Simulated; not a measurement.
# Preparing CsCaBr3 (Pm-3m) as a host crystal

Before any defect goes in: CsCaBr3 (Pm-3m) at rest, and how it screens a charge.

Method: plane-wave PAW DFPT, PBEsol; dielectric tensors, Born charges and zone-centre modes of the host, in the first sound run; inputs show where later runs differ.

### 1. The structure

The structure is cubic, space group Pm-3m (No. 221). The conventional cell has a = 5.638 Å, b = 5.638 Å, c = 5.638 Å, α = 90.00°, β = 90.00°, γ = 90.00°. Nearest to Cs lie 12 Br at 3.99 Å. Nearest to Ca lie 6 Br at 2.82 Å. Nearest to Br lie 2 Ca at 2.82 Å and 4 Cs at 3.99 Å. Farther neighbours and most contacts between anions are not listed.

### 2. Dielectric tensors of the host

The response to a uniform electric field gives the electronic dielectric tensor.

Input file eps/input.yaml:

```yaml
crystal:
  lattice:
    - [5.6377474061, 0.0, 0.0]
    - [0.0, 5.6377474061, 0.0]
    - [0.0, 0.0, 5.6377474061]
  atoms:
    - { symbol: Cs, position: [0.0, 0.0, 0.0] }
    - { symbol: Ca, position: [0.5, 0.5, 0.5] }
    - { symbol: Br, position: [0.5, 0.0, 0.5] }
    - { symbol: Br, position: [0.0, 0.5, 0.5] }
    - { symbol: Br, position: [0.5, 0.5, 0.0] }
basis:
  ecutwfc: 420
hamiltonian:
  xc: pbesol
kpoints:
  mp_grid: { grid: [4, 4, 4] }
scf:
  occupations: { method: fixed }
  max_iter: 100
phonons:
  method: dfpt
  dielectric: true
  rigid_motions: translations
```

Started as:

```console
$ dft run input.yaml --threads 4 --pin off --max-ram 9420MiB --backend cpu --events-out ev --progress --plain --runs-dir out
```

Numbers of over 12 decimals in the logs are rounded to 6 here.

The log of the run:

```text
[... repeated set-up lines and file paths are left out, and long positions are rounded to six places ...]
Engine: dft, aarch64-unknown-linux-gnu
Pseudopotentials: kind: paw
Pseudopotential: Cs, paw, valence charge 9, recommended cutoff 420 eV (normal), Cs.paw
Pseudopotential: Ca, paw, valence charge 10, recommended cutoff 420 eV (normal), Ca.paw
Pseudopotential: Br, paw, valence charge 7, recommended cutoff 420 eV (normal), Br.paw
Functional definition: PBEsol
  exchange = pbesol_x
  correlation = pbesol_c
Crystal: 5 atoms, lattice volume = 179.191 Å³
Basis set: ecut = 420 eV, 3431 PW (Γ), exchange–correlation on 80×80×80 points (8 copies of the dense FFT grid, shifted against one another)
Bands: 25, of which v1, the nominal top of the filled ones, is band 20 counted from 1 (19 counted from 0)
Symmetry: 48 space group operations
k-points: 30 of 64 (irreducible under 2 space group operations, time reversal used)
Non-local potential: Cs, projectors of the file, l = 0: 3, l = 1: 2, l = 2: 2, l = 3: 2
Non-local potential: Ca, projectors of the file, l = 0: 3, l = 1: 2, l = 2: 2
Non-local potential: Br, projectors of the file, l = 0: 2, l = 1: 2, l = 2: 2
PAW form: soft (Blöchl's): semilocal exchange-correlation on the pseudo side does not see the compensation charge
PAW frozen core: Cs, regenerated for the run's functional, and the local potential with it (the file was generated under x = pbe(κ = 0.804, μ = 0.219515), c = pbe(β = 0.066725))
PAW frozen core: Ca, regenerated for the run's functional, and the local potential with it (the file was generated under x = pbe(κ = 0.804, μ = 0.219515), c = pbe(β = 0.066725))
PAW frozen core: Br, regenerated for the run's functional, and the local potential with it (the file was generated under x = pbe(κ = 0.804, μ = 0.219515), c = pbe(β = 0.066725))
PAW one-centre angular grid: Cs, 194 points (default); XC on 64 Gauss nodes
PAW one-centre angular grid: Ca, 110 points (default); XC on 64 Gauss nodes
PAW one-centre angular grid: Br, 110 points (default); XC on 64 Gauss nodes
Initial density: superposition of atomic densities (neutral atoms: chi_scale 0, normalization atom), corrected by the library's trained network
Initial wavefunctions: pseudopotential atomic-orbital guess
Functional: x = pbesol(κ = 0.804, μ = 0.123457), c = pbesol(β = 0.046)
SCF iter   1: F=—  HF=-15598.872038 eV  |F-HF|=—  |Δ(HF+E_count)|=         —  Δρ=1.87e-3  dr2=8.08e-3  ethr=1.77e-3  ⟨swp⟩=6.6  Hψ=3394  notcnv=0  defer=72
preconditioner: auto → Resta (q_TF=auto, 2.125 Å⁻¹)  ε∞=3.1  [insulator: Δε(μ)=4.384 eV  Ē_g=10.454 eV  n_scr=26 (ndim 8)  ℏωp=15.2 eV  f_vac=0.027  ε∞_Penn≈3.1]
SCF iter   2: F=—  HF=-15598.871452 eV  |F-HF|=—  |Δ(HF+E_count)|=   5.87e-4  Δρ=9.91e-4  dr2=2.16e-3  ethr=2.02e-5  ⟨swp⟩=4.3  Hψ=1782  notcnv=0  defer=86
SCF iter   3: F=—  HF=-15598.871526 eV  |F-HF|=—  |Δ(HF+E_count)|=   7.45e-5  Δρ=1.93e-4  dr2=4.88e-5  ethr=5.40e-6  ⟨swp⟩=2.2  Hψ=1320  notcnv=0  defer=85
SCF iter   4: F=—  HF=-15598.871560 eV  |F-HF|=—  |Δ(HF+E_count)|=   3.39e-5  Δρ=4.89e-5  dr2=7.39e-6  ethr=1.22e-7  ⟨swp⟩=2.1  Hψ=1155  notcnv=0  defer=72
SCF iter   5: F=—  HF=-15598.871570 eV  |F-HF|=—  |Δ(HF+E_count)|=   9.58e-6  Δρ=1.15e-5  dr2=3.95e-7  ethr=1.85e-8  ⟨swp⟩=2.0  Hψ=1161  notcnv=0  defer=65
SCF iter   6: F=—  HF=-15598.871570 eV  |F-HF|=—  |Δ(HF+E_count)|=   5.48e-7  Δρ=3.55e-6  dr2=3.47e-8  ethr=9.89e-10  ⟨swp⟩=2.1  Hψ=1251  notcnv=0  defer=63
SCF iter   7: F=—  HF=-15598.871570 eV  |F-HF|=—  |Δ(HF+E_count)|=   2.39e-8  Δρ=6.95e-7  dr2=1.71e-9  ethr=8.68e-11  ⟨swp⟩=2.0  Hψ=1298  notcnv=0  defer=63
SCF iter   8: F=-15598.871570 eV  HF=-15598.871570 eV  |F-HF|=3.46e-11  |Δ(HF+E_count)|=   2.05e-9  Δρ=1.12e-7  dr2=2.43e-11  ethr=1.00e-12  ⟨swp⟩=18.1  Hψ=6963  notcnv=0
SCF 1 converged in 8 iterations: F = -15598.871570 eV  dr2 = 2.43e-11
  greatest PAW one-centre occupation: 0.995 electrons in one spin orbital (limit 2), on the Ca atom at site 1 (counted from 0), in its partial waves of l = 0
DFPT response loops at Γ: preconditioner auto → none (the input reference at scf.mixing.eps_inf says where Resta's filter doesn't serve); β = 0.50; Broyden in place of MSR1
── the response to a field inside a basis, on 4×4×4 k-points: an SCF that follows is theirs, and a resumed run solves both again ──
Bands: 21, of which v1, the nominal top of the filled ones, is band 20 counted from 1 (19 counted from 0)
k-points: 4 of 64
Initial density: handed on by an earlier stage of this run
Initial wavefunctions: pseudopotential atomic-orbital guess (no wavefunctions were taken with the density)
Eigensolver: Dense (4 Hₖ)
SCF iter   1: F=—  HF=-15598.862265 eV  |F-HF|=—  |Δ(HF+E_count)|=         —  Δρ=6.63e-5  dr2=1.92e-6  ethr=1.00e-1
SCF iter   2: F=—  HF=-15598.862271 eV  |F-HF|=—  |Δ(HF+E_count)|=   5.90e-6  Δρ=3.55e-5  dr2=5.98e-7  ethr=4.79e-9
SCF iter   3: F=-15598.862273 eV  HF=-15598.862273 eV  |F-HF|=4.81e-9  |Δ(HF+E_count)|=   2.45e-6  Δρ=1.66e-6  dr2=2.53e-9  ethr=1.49e-9
SCF 1 converged in 3 iterations: F = -15598.862273 eV  dr2 = 2.53e-9
DFPT response loops at Γ: mixed as the last ones told, above
SCF converged after 8 iterations
Free energy (F): -15598.871570 eV
Harris-Foulkes:  -15598.871570 eV  (|F-HF|=3.46e-11)
Internal energy: -15598.871570 eV  (E = F + TS)
E sigma→0 (E₀):  -15598.871570 eV
Fermi energy:    2.447768 eV
--- Per-component energies (eV) ---
  E_band       = -273.674269
  E_kinetic    = 822.913810
  E_local      = -1891.187646  (includes V_loc(G=0)·N_el)
  E_nonlocal   = 307.518117
  E_hartree    = 609.730925
  E_xc         = -1095.549485
  E_vxc        = -611.032542  (∫ρ·V_xc dr)
  E_paw        = -12428.633221  (= ΣΔE_a)
  E_vpaw       = -121.347862  (= ΣTr[D̂ρ^β])
  E_aug_tail   = -0.000009  (compensation charges beyond the density's cutoff)
  E_ewald      = -1924.203826
  E_core_change = 0.539765  (= ΣΔE_core)
  E_smearing   = -0.000000  (= −TS)
  E_closure    = -0.000000  (closes the sum)
  Σ components = -15598.871570   (vs F -15598.871570, Δ=0.00e0)
--- Band table (eV; the first three rows and the last of 30) ---
  k-point 0: bands = ["-36.2087", "-17.3496", "-17.3496", "-17.3496", [... 17 left out ...] "7.0743", "7.0743", "7.0743", "7.9981"]
  k-point 1: bands = ["-36.2086", "-17.3621", "-17.3495", "-17.3495", [... 17 left out ...] "7.5731", "7.6313", "7.6313", "8.4126"]
  [... further k-points left out ...]
--- Phonons (Γ-DFPT): 4 representative perturbations + reference, on 30 of 64 k-points (Σ response iterations 12) ---
  k mesh reduced under 2 symmetry operations, with k and −k counted as one. Each operation leaves every solved perturbation unchanged. A smaller set is not considered because the run solves the response to a homogeneous field
  ASR residual: 1.459e-4 → 0.000e0 eV/Å²; symmetrization residual: 4.884e-6 eV/Å²
  ASR residual per site (eV/Å²): 3.61e-5 1.46e-4 3.79e-5 3.79e-5 3.79e-5
  Γ frequencies (cm⁻¹): 0.00 0.00 0.00 28.67 28.67 28.67 36.25 36.25 36.25 68.71 68.71 68.71 207.57 207.57 207.57
  ε∞ (high-frequency dielectric tensor):
        3.149597    -0.000000    -0.000000
       -0.000000     3.149597     0.000000
       -0.000000     0.000000     3.149597
  ε⁰ (static dielectric tensor: ions relaxed, cell fixed):
       14.789544     0.000000     0.000000
        0.000000    14.789544     0.000000
        0.000000     0.000000    14.789544
  ε⁰ − ε∞ (ionic part):
       11.639947     0.000000     0.000000
        0.000000    11.639947     0.000000
        0.000000     0.000000    11.639947
  softest optical mode at Γ: 28.67 cm⁻¹; the repairs (sum rule, projections) moved no ω² at Γ by more than (1.22 cm⁻¹)²
  Born effective charges Z* (e; rows j = field, columns β = displacement):
    site 0:
         1.35502    0.00000   -0.00000
        -0.00000    1.35502    0.00000
         0.00000    0.00000    1.35502
    site 1:
         2.47313    0.00000   -0.00000
        -0.00000    2.47313    0.00000
         0.00000    0.00000    2.47313
    site 2:
        -0.89374   -0.00000    0.00000
         0.00000   -2.04067    0.00000
        -0.00000   -0.00000   -0.89374
    site 3:
        -2.04067   -0.00000   -0.00000
        -0.00000   -0.89374    0.00000
        -0.00000    0.00000   -0.89374
    site 4:
        -0.89374    0.00000   -0.00000
        -0.00000   -0.89374    0.00000
         0.00000    0.00000   -2.04067
  Z* charge neutrality: 1.014e-2 e pre-enforcement
  solved inside a basis spanned on kpoints, on 4×4×4 k-points, its susceptibility summed on 8×8×8: ε∞ is read to err by 8.8e-3, Z* by 1.5e-2 e (field_mesh: kpoints solves on kpoints); Z* is corrected for what the basis lacks
  optical modes at Γ without the LO–TO term, one row a degenerate level:
      ω (cm⁻¹)  modes    IR ((D/Å)²/amu)
         28.67      3             1.9426
         36.25      3             0.0000
         68.71      3             1.2355
        207.57      3            13.3315
  optical modes at Γ + LO–TO along q̂ = [1.0000, 0.0000, 0.0000]:
      ω (cm⁻¹)  modes    IR ((D/Å)²/amu)
         28.67      2             1.2951
         36.25      3             0.0000
         45.28      1             0.1430
         68.71      2             0.8237
         79.16      1             0.3547
        207.57      2             8.8876
        247.20      1             5.0055
  optical modes at Γ + LO–TO along q̂ = [0.0000, 1.0000, 0.0000]:
      ω (cm⁻¹)  modes    IR ((D/Å)²/amu)
         28.67      2             1.2951
         36.25      3             0.0000
         45.28      1             0.1430
         68.71      2             0.8237
         79.16      1             0.3547
        207.57      2             8.8876
        247.20      1             5.0055
  optical modes at Γ + LO–TO along q̂ = [0.0000, 0.0000, 1.0000]:
      ω (cm⁻¹)  modes    IR ((D/Å)²/amu)
         28.67      2             1.2951
         36.25      3             0.0000
         45.28      1             0.1430
         68.71      2             0.8237
         79.16      1             0.3547
        207.57      2             8.8876
        247.20      1             5.0055
```

Wall time 33 s (4 threads of Arm Neoverse V1, shared host); peak memory 1 GiB.

Electronic dielectric tensor:

```
3.15 0.00 0.00
0.00 3.15 0.00
0.00 0.00 3.15
```

Static dielectric tensor:

```
14.79  0.00  0.00
 0.00 14.79  0.00
 0.00  0.00 14.79
```

The electronic dielectric tensor is isotropic, 3.15. The static dielectric tensor is isotropic, 14.79.

### 3. Defect free supercell relaxed in its symmetry

This cell, the one that will hold the defects, is built from the relaxed host. Symmetry fixes every atom, so this run gives the energy of the symmetric cell at the supercell's k-points, the reference for the test of stability.

This step: plane-wave PAW DFT, PBEsol; relaxation of the defect-free supercell in its symmetry.

System of this step: CsCaBr3 (Pm-3m). It takes space group Pm-3m (No. 221, cubic). The conventional cell has a = 5.638 Å, b = 5.638 Å, c = 5.638 Å, α = 90.00°, β = 90.00°, γ = 90.00°. Nearest to Cs lie 12 Br at 3.99 Å. Nearest to Ca lie 6 Br at 2.82 Å. Br has 2 Ca at 2.82 Å and 4 Cs at 3.99 Å nearest. Farther neighbours and most contacts between anions are not listed.

Input file pristine.symmetric/input.yaml:

```yaml
crystal:
  lattice:
    - [11.2754948122, 0.0, 0.0]
    - [0.0, 11.2754948122, 0.0]
    - [0.0, 0.0, 11.2754948122]
  atoms:
    - { symbol: Cs, position: [0.0, 0.0, 0.0] }
    - { symbol: Ca, position: [0.25, 0.25, 0.25] }
    - { symbol: Br, position: [0.25, 0.0, 0.25] }
    - { symbol: Br, position: [0.0, 0.25, 0.25] }
    - { symbol: Br, position: [0.25, 0.25, 0.0] }
    - { symbol: Cs, position: [0.0, 0.0, 0.5] }
    - { symbol: Ca, position: [0.25, 0.25, 0.75] }
    - { symbol: Br, position: [0.25, 0.0, 0.75] }
    - { symbol: Br, position: [0.0, 0.25, 0.75] }
    - { symbol: Br, position: [0.25, 0.25, 0.5] }
    - { symbol: Cs, position: [0.0, 0.5, 0.0] }
    - { symbol: Ca, position: [0.25, 0.75, 0.25] }
    - { symbol: Br, position: [0.25, 0.5, 0.25] }
    - { symbol: Br, position: [0.0, 0.75, 0.25] }
    - { symbol: Br, position: [0.25, 0.75, 0.0] }
    - { symbol: Cs, position: [0.0, 0.5, 0.5] }
    - { symbol: Ca, position: [0.25, 0.75, 0.75] }
    - { symbol: Br, position: [0.25, 0.5, 0.75] }
    - { symbol: Br, position: [0.0, 0.75, 0.75] }
    - { symbol: Br, position: [0.25, 0.75, 0.5] }
    - { symbol: Cs, position: [0.5, 0.0, 0.0] }
    - { symbol: Ca, position: [0.75, 0.25, 0.25] }
    - { symbol: Br, position: [0.75, 0.0, 0.25] }
    - { symbol: Br, position: [0.5, 0.25, 0.25] }
    - { symbol: Br, position: [0.75, 0.25, 0.0] }
    - { symbol: Cs, position: [0.5, 0.0, 0.5] }
    - { symbol: Ca, position: [0.75, 0.25, 0.75] }
    - { symbol: Br, position: [0.75, 0.0, 0.75] }
    - { symbol: Br, position: [0.5, 0.25, 0.75] }
    - { symbol: Br, position: [0.75, 0.25, 0.5] }
    - { symbol: Cs, position: [0.5, 0.5, 0.0] }
    - { symbol: Ca, position: [0.75, 0.75, 0.25] }
    - { symbol: Br, position: [0.75, 0.5, 0.25] }
    - { symbol: Br, position: [0.5, 0.75, 0.25] }
    - { symbol: Br, position: [0.75, 0.75, 0.0] }
    - { symbol: Cs, position: [0.5, 0.5, 0.5] }
    - { symbol: Ca, position: [0.75, 0.75, 0.75] }
    - { symbol: Br, position: [0.75, 0.5, 0.75] }
    - { symbol: Br, position: [0.5, 0.75, 0.75] }
    - { symbol: Br, position: [0.75, 0.75, 0.5] }
basis:
  ecutwfc: 420
  xc_grid: 2
hamiltonian:
  xc: pbesol
kpoints:
  mp_grid: { grid: [1, 1, 1] }
scf:
  occupations: { method: fermi_dirac, width: 0.01 }
  max_iter: 100
  lower_state_search: "off"
output:
  forces: true
relax:
  f_tol: 0.015
  max_steps: 60
  escape_saddle: false
checkpoint:
  write: "../pristine.symmetric.run"
  compress: false
  write_wavefunctions: false
  write_every: 100000
```

The log of the run:

```text
[...]
Crystal: 40 atoms, lattice volume = 1433.530 Å³
Basis set: ecut = 420 eV, 28113 PW (Γ), exchange–correlation on 160×160×160 points (8 copies of the dense FFT grid, shifted against one another)
Bands: 200, of which v1, the nominal top of the filled ones, is band 160 counted from 1 (159 counted from 0)
Symmetry: 384 space group operations
[...]
k-points: 1
[...]
SCF iter   1: F=—  HF=-124790.242466 eV  |F-HF|=—  |Δ(HF+E_count)|=         —  Δρ=1.66e-3  dr2=4.57e-2  ethr=1.77e-3  ⟨swp⟩=13.0  Hψ=1269  notcnv=0  defer=10
[...]
SCF iter   7: F=-124790.237643 eV  HF=-124790.237643 eV  |F-HF|=1.10e-8  |Δ(HF+E_count)|=   4.03e-7  Δρ=5.86e-7  dr2=7.77e-9  ethr=3.13e-11  ⟨swp⟩=4.0  Hψ=644  notcnv=0
SCF 1 converged in 7 iterations: F = -124790.237643 eV  dr2 = 7.77e-9
[...]
relax step   1: F+E_penalty+E_count = -124790.23764348 eV  Δ(F+E_penalty+E_count) = +0.000e0 eV  max|allowed force component| = 5.296e-24 eV/Å  Δτ_max = 0.0000 Å  (7 SCF iters, accepted)
SCF converged after 7 iterations
Free energy (F): -124790.237643 eV
[...]
Internal energy: -124790.237643 eV  (E = F + TS)
E sigma→0 (E₀):  -124790.237643 eV
Fermi energy:    4.667004 eV
[...]
--- Relaxed structure (1 steps of the walk, 1 accepted, 0 SCFs on fresh bases) ---
  F+E_penalty+E_count = -124790.23764348 eV   max|allowed force component| = 5.296e-24 eV/Å
  atoms:
    - { symbol: Cs, position: [0.0, 0.0, 0.0] }
    - { symbol: Ca, position: [0.25, 0.25, 0.25] }
    - { symbol: Br, position: [0.25, 0.0, 0.25] }
    - { symbol: Br, position: [0.0, 0.25, 0.25] }
    - { symbol: Br, position: [0.25, 0.25, 0.0] }
    - { symbol: Cs, position: [0.0, 0.0, 0.5] }
    - { symbol: Ca, position: [0.25, 0.25, 0.75] }
    - { symbol: Br, position: [0.25, 0.0, 0.75] }
    - { symbol: Br, position: [0.0, 0.25, 0.75] }
    - { symbol: Br, position: [0.25, 0.25, 0.5] }
    - { symbol: Cs, position: [0.0, 0.5, 0.0] }
    - { symbol: Ca, position: [0.25, 0.75, 0.25] }
    - { symbol: Br, position: [0.25, 0.5, 0.25] }
    - { symbol: Br, position: [0.0, 0.75, 0.25] }
    - { symbol: Br, position: [0.25, 0.75, 0.0] }
    - { symbol: Cs, position: [0.0, 0.5, 0.5] }
    - { symbol: Ca, position: [0.25, 0.75, 0.75] }
    - { symbol: Br, position: [0.25, 0.5, 0.75] }
    - { symbol: Br, position: [0.0, 0.75, 0.75] }
    - { symbol: Br, position: [0.25, 0.75, 0.5] }
    - { symbol: Cs, position: [0.5, 0.0, 0.0] }
    - { symbol: Ca, position: [0.75, 0.25, 0.25] }
    - { symbol: Br, position: [0.75, 0.0, 0.25] }
    - { symbol: Br, position: [0.5, 0.25, 0.25] }
    - { symbol: Br, position: [0.75, 0.25, 0.0] }
    - { symbol: Cs, position: [0.5, 0.0, 0.5] }
    - { symbol: Ca, position: [0.75, 0.25, 0.75] }
    - { symbol: Br, position: [0.75, 0.0, 0.75] }
    - { symbol: Br, position: [0.5, 0.25, 0.75] }
    - { symbol: Br, position: [0.75, 0.25, 0.5] }
    - { symbol: Cs, position: [0.5, 0.5, 0.0] }
    - { symbol: Ca, position: [0.75, 0.75, 0.25] }
    - { symbol: Br, position: [0.75, 0.5, 0.25] }
    - { symbol: Br, position: [0.5, 0.75, 0.25] }
    - { symbol: Br, position: [0.75, 0.75, 0.0] }
    - { symbol: Cs, position: [0.5, 0.5, 0.5] }
    - { symbol: Ca, position: [0.75, 0.75, 0.75] }
    - { symbol: Br, position: [0.75, 0.5, 0.75] }
    - { symbol: Br, position: [0.5, 0.75, 0.75] }
    - { symbol: Br, position: [0.75, 0.75, 0.5] }
```

It took 6.2 s on 4 threads; peak memory 1.2 GiB.

The forces vanish from the start, and no atom moves.

(Part 1 of 3 ends here.)

[Logs are printed without paths, hosts, clocks, repeated set-up lines and the standing remarks that a program may print on its own settings, such as how far it seeks lower states.]

[Hosts, paths, dates, database ids (printed as entryN), source tags and the programs' standing remarks are cut or masked in the printed files.]

[Runs of the host that timed out are not shown.]

[For some hosts the program warned that the k-mesh of the response run may be too coarse for force constants and the static dielectric constant; such warnings are not always shown.]
